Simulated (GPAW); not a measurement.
# Optical spectrum of W, level by level, part 2 of 2

How far do the settings move the optical read-outs of W?

GPAW 26.7.0; DFT, PBE, plane-wave PAW (GPAW data sets), scalar-relativistic, RPA, optical limit.

So far. Step 6 (Broadening, 0.3 eV): The conductivity's main peak above 1 eV hardly moves (5.245 to 5.244 eV), at about the same cost with the bands' step included (this step alone took 12 s, against 12 s). Step 6 (Broadening, 0.3 eV): The Im ε (base run) has a distinct peak at 5.22 eV. 

**7. Local-field cutoff, 20 eV (continued)**

The runs together. The Im ε by photon energy; read off at these points:

| photon energy (eV) | base run | local-field cutoff, 20 eV |
| --- | --- | --- |
| 0.50 | 88.4 | 88.4 |
| 1.00 | 13.8 | 13.8 |
| 1.50 | 15.1 | 15.1 |
| 2.00 | 19.5 | 19.5 |
| 2.50 | 19.9 | 19.9 |
| 3.00 | 16.9 | 16.9 |
| 3.50 | 18.5 | 18.5 |
| 4.00 | 15.3 | 15.3 |
| 4.50 | 17.5 | 17.5 |
| 5.00 | 20.5 | 20.4 |
| 5.22 | 25.3 | 25.1 |
| 5.50 | 18.4 | 18.2 |
| 6.00 | 11.1 | 11.0 |
| 6.50 | 7.89 | 7.82 |
| 7.00 | 5.34 | 5.30 |
| 7.50 | 4.15 | 4.11 |
| 8.00 | 3.18 | 3.15 |
| 8.50 | 3.33 | 3.30 |
| 9.00 | 3.39 | 3.37 |
| 9.50 | 3.43 | 3.40 |
| 10.00 | 3.87 | 3.82 |
| 10.50 | 4.12 | 4.03 |
| 11.00 | 4.39 | 4.26 |
| 11.50 | 3.31 | 3.18 |
| 12.00 | 3.33 | 3.22 |
| 12.50 | 2.97 | 2.85 |
| 13.00 | 2.55 | 2.47 |
| 13.50 | 2.32 | 2.22 |
| 14.00 | 1.52 | 1.49 |
| 14.50 | 1.75 | 1.69 |

The conductivity's main peak above 1 eV hardly moves (5.245 to 5.240 eV), at about the same cost with the bands' step included (this step alone took 11 s, against 12 s).

**8. Coarser mesh, 10×10×10**

The spectrum is a sum over the zone, so the mesh is the first thing to converge.

This step: DFT, PBE, plane-wave PAW (GPAW data sets), scalar-relativistic, bands at fixed density (GPAW 26.7.0).

Contents of nscf.py:

```python
from ase.dft.bandgap import bandgap
from gpaw import GPAW, FermiDirac

calc = GPAW('gs.gpw').fixed_density(kpts={'size': (10, 10, 10), 'gamma': True}, nbands=24, convergence={'bands': 18},
                                    occupations=FermiDirac(0.05), txt='nscf.txt')
print('gap (eV)', bandgap(calc, output=None)[0])
print('direct gap (eV)', bandgap(calc, direct=True, output=None)[0])
print('top band over the Fermi level (eV)', min(calc.get_eigenvalues(kpt=k)[17] for k in range(len(calc.get_ibz_k_points()))) - calc.get_fermi_level())
calc.write('full.gpw', mode='all')
```

Launch:

```console
$ OMP_NUM_THREADS=1 python nscf.py
```

Numbers of over 12 decimals in the logs are rounded to 6 here.

The log of the run:

```text
Diagonalizing LCAO Hamiltonian
Converting LCAO to pw mode
convergence criteria:
- Maximum integral of absolute [eigenst]ate change: 4e-08 eV^2 / valence electron
maximum number of iterations: 150

SCF iterations
|iter     |      energy | eigst |  dens |
|iter:   1||             | +2.52 |       |
|iter:   2||             | +0.24 |       |
|iter:   3||             | -2.31 |       |
|iter:   4||             | -4.42 |       |
|iter:   5||             | -6.74 |       |
|iter:   6||             | -8.00c|       |
SCF steps: 6
  __  _  _
 | _ |_)|_||  |
 |__||  | ||/\| - 26.7.0

Versions:
  Python: 3.12.14
  ASE:    3.29.0
  Numpy:  2.5.5
  Scipy:  1.18.1
  Libxc:  7.0.0

Input parameters:
  mode=PW(ecut=400.0),
  convergence={'bands': 18},
  gpts=array([14, 14, 14]),
  kpts=MonkhorstPack(size=(10, 10, 10), gamma=True),
  maxiter=150,
  nbands=24,
  occupations=Occupations(name='fermi-dirac', width=0.05, fixmagmom=False),
  parallel={},
  xc=XC(name='PBE')

--- standard output ---
gap (eV) 0.0
direct gap (eV) 0.0
top band over the Fermi level (eV) 29.552365
```

Run time: 6.2 s. Hardware: 1 thread of Arm Neoverse V1, shared host; peak memory 0.13 GiB.

**9. Dielectric function on the coarser mesh, 10×10×10**

A change of the response mesh tests the sum over the zone.

This step: DFT, PBE, plane-wave PAW (GPAW data sets), scalar-relativistic, RPA, optical limit (GPAW 26.7.0).

Contents of df.py:

```python
from gpaw.response.df import DielectricFunction

df = DielectricFunction('full.gpw', frequencies={'type': 'nonlinear', 'domega0': 0.03, 'omega2': 8},
                        ecut=50,
                        eta=0.1,
                        nbands=18,
                        rate=0.05,
                        txt='df.txt')
for direction in ['x']:
    df.get_dielectric_function(xc='RPA', direction=direction, filename=f'df_{direction}.csv')
```

Launch:

```console
$ OMP_NUM_THREADS=1 python df.py
```

The log of the run:

```text
Using integrator: PointIntegrator
NonLinearFrequencyDescriptor(from 0.000 to 113.258 eV, 551 points)
Nonperiodic BCs:  [False False False]
Using integrator: PointIntegrator
NonLinearFrequencyDescriptor(from 0.000 to 113.258 eV, 551 points)
Nonperiodic BCs:  [False False False]
Using integrator: PointIntegrator

Calculating chi0 body with:
    Ground state adapter containing:
    Number of spins: 1
    Number of kpoints: 1000
    Number of irreducible kpoints: 47
    Number of completely occupied states: 6
    Number of partially occupied states: 9

[...]
Integral kind: spectral function wings

Calculating drude chi0 with:
    Number of frequency points:551
    Plasma frequency decay rate: 0.05 eV

    Ground state adapter containing:
    Number of spins: 1
    Number of kpoints: 1000
    Number of irreducible kpoints: 47
    Number of completely occupied states: 6
    Number of partially occupied states: 9

Symmetries of q_c:
    Direct symmetries (Uq -> q): 48
    Indirect symmetries (TUq -> q): 0
In total 48 allowed symmetries.

47 groups of equivalent kpoints. 95.3% reduction.

Integral kind: intraband
Plasma frequency:
[[6.29+0.j 0.  +0.j 0.  -0.j]
 [0.  +0.j 6.29+0.j 0.  +0.j]
 [0.  -0.j 0.  -0.j 6.29+0.j]]
```

Wall time 3.3 s (1 thread); peak memory 0.18 GiB.

The sum runs over mesh points 0.28 Å⁻¹ apart with no interpolation, so peaks are partly noise of the mesh, and the Drude plasma energy, a sum over the Fermi surface, isn't converged.

The Im ε has structure finer than the step of the table below, so its rows give means over 0.5 eV, whole bins alone (the curve runs from 0.305 to 15.0 eV). Peaks (eV: height): base run 5.22: 25.3; dielectric function on the coarser mesh, 10×10×10 2.02: 29.7, 2.70: 16.6, 3.76: 34.1, 5.08: 30.8, 6.12: 17.0, 12.83: 5.54.

The runs together. The Im ε by photon energy; means over each step:

| photon energy (eV) | base run | dielectric function on the coarser mesh, 10×10×10 |
| --- | --- | --- |
| 1.0 | 16.0 | 6.27 |
| 1.5 | 14.4 | 15.4 |
| 2.0 | 18.5 | 25.6 |
| 2.5 | 20.2 | 14.9 |
| 3.0 | 17.3 | 12.0 |
| 3.5 | 18.5 | 21.5 |
| 4.0 | 15.9 | 16.4 |
| 4.5 | 16.8 | 15.8 |
| 5.0 | 21.5 | 24.3 |
| 5.5 | 19.3 | 16.7 |
| 6.0 | 11.6 | 12.8 |
| 6.5 | 7.83 | 7.55 |
| 7.0 | 5.22 | 5.04 |
| 7.5 | 4.16 | 3.90 |
| 8.0 | 3.38 | 3.21 |
| 8.5 | 3.29 | 3.37 |
| 9.0 | 3.40 | 3.35 |
| 9.5 | 3.39 | 4.00 |
| 10.0 | 3.92 | 3.57 |
| 10.5 | 4.18 | 4.54 |
| 11.0 | 4.16 | 3.57 |
| 11.5 | 3.53 | 4.06 |
| 12.0 | 3.22 | 2.74 |
| 12.5 | 2.78 | 2.34 |
| 13.0 | 2.48 | 3.82 |
| 13.5 | 2.16 | 1.67 |
| 14.0 | 1.64 | 1.12 |
| 14.5 | 1.69 | 2.12 |

**10. What came out**

* main peak of the optical conductivity above 1 eV, first axis: 5.25 eV

In words: The conductivity's main peak above 1 eV changes by under 1 % in “local-field cutoff, 20 eV”, “ALDA kernel” and “broadening, 0.3 eV”. The carriers' damping of 0.05 eV is typed, not computed; it shapes the response at the lowest energies. Spin-orbit coupling is left out although heavy atoms are present. The sum runs over mesh points, so small or evenly spaced maxima can still be ripples of the mesh. In this version of GPAW the matrix elements of the optical limit are incomplete, which can lower ε − 1 by up to a tenth where first-row anions or d states rule, and shift it by more in d metals. GPAW's carrier term has the form −ωp²/(ω + i·rate)², which damps like twice the rate and fails at low energy, so the curves leave the lowest energies out.

[Machine, clock and banner lines and Python warnings are left out of the logs.]

[Logs are printed without paths, hosts, clocks, repeated set-up lines and the standing remarks that a program may print on its own settings, such as how far it seeks lower states.]

[Hosts, paths, dates, database ids (printed as entryN), source tags and the programs' standing remarks are cut or masked in the printed files.]
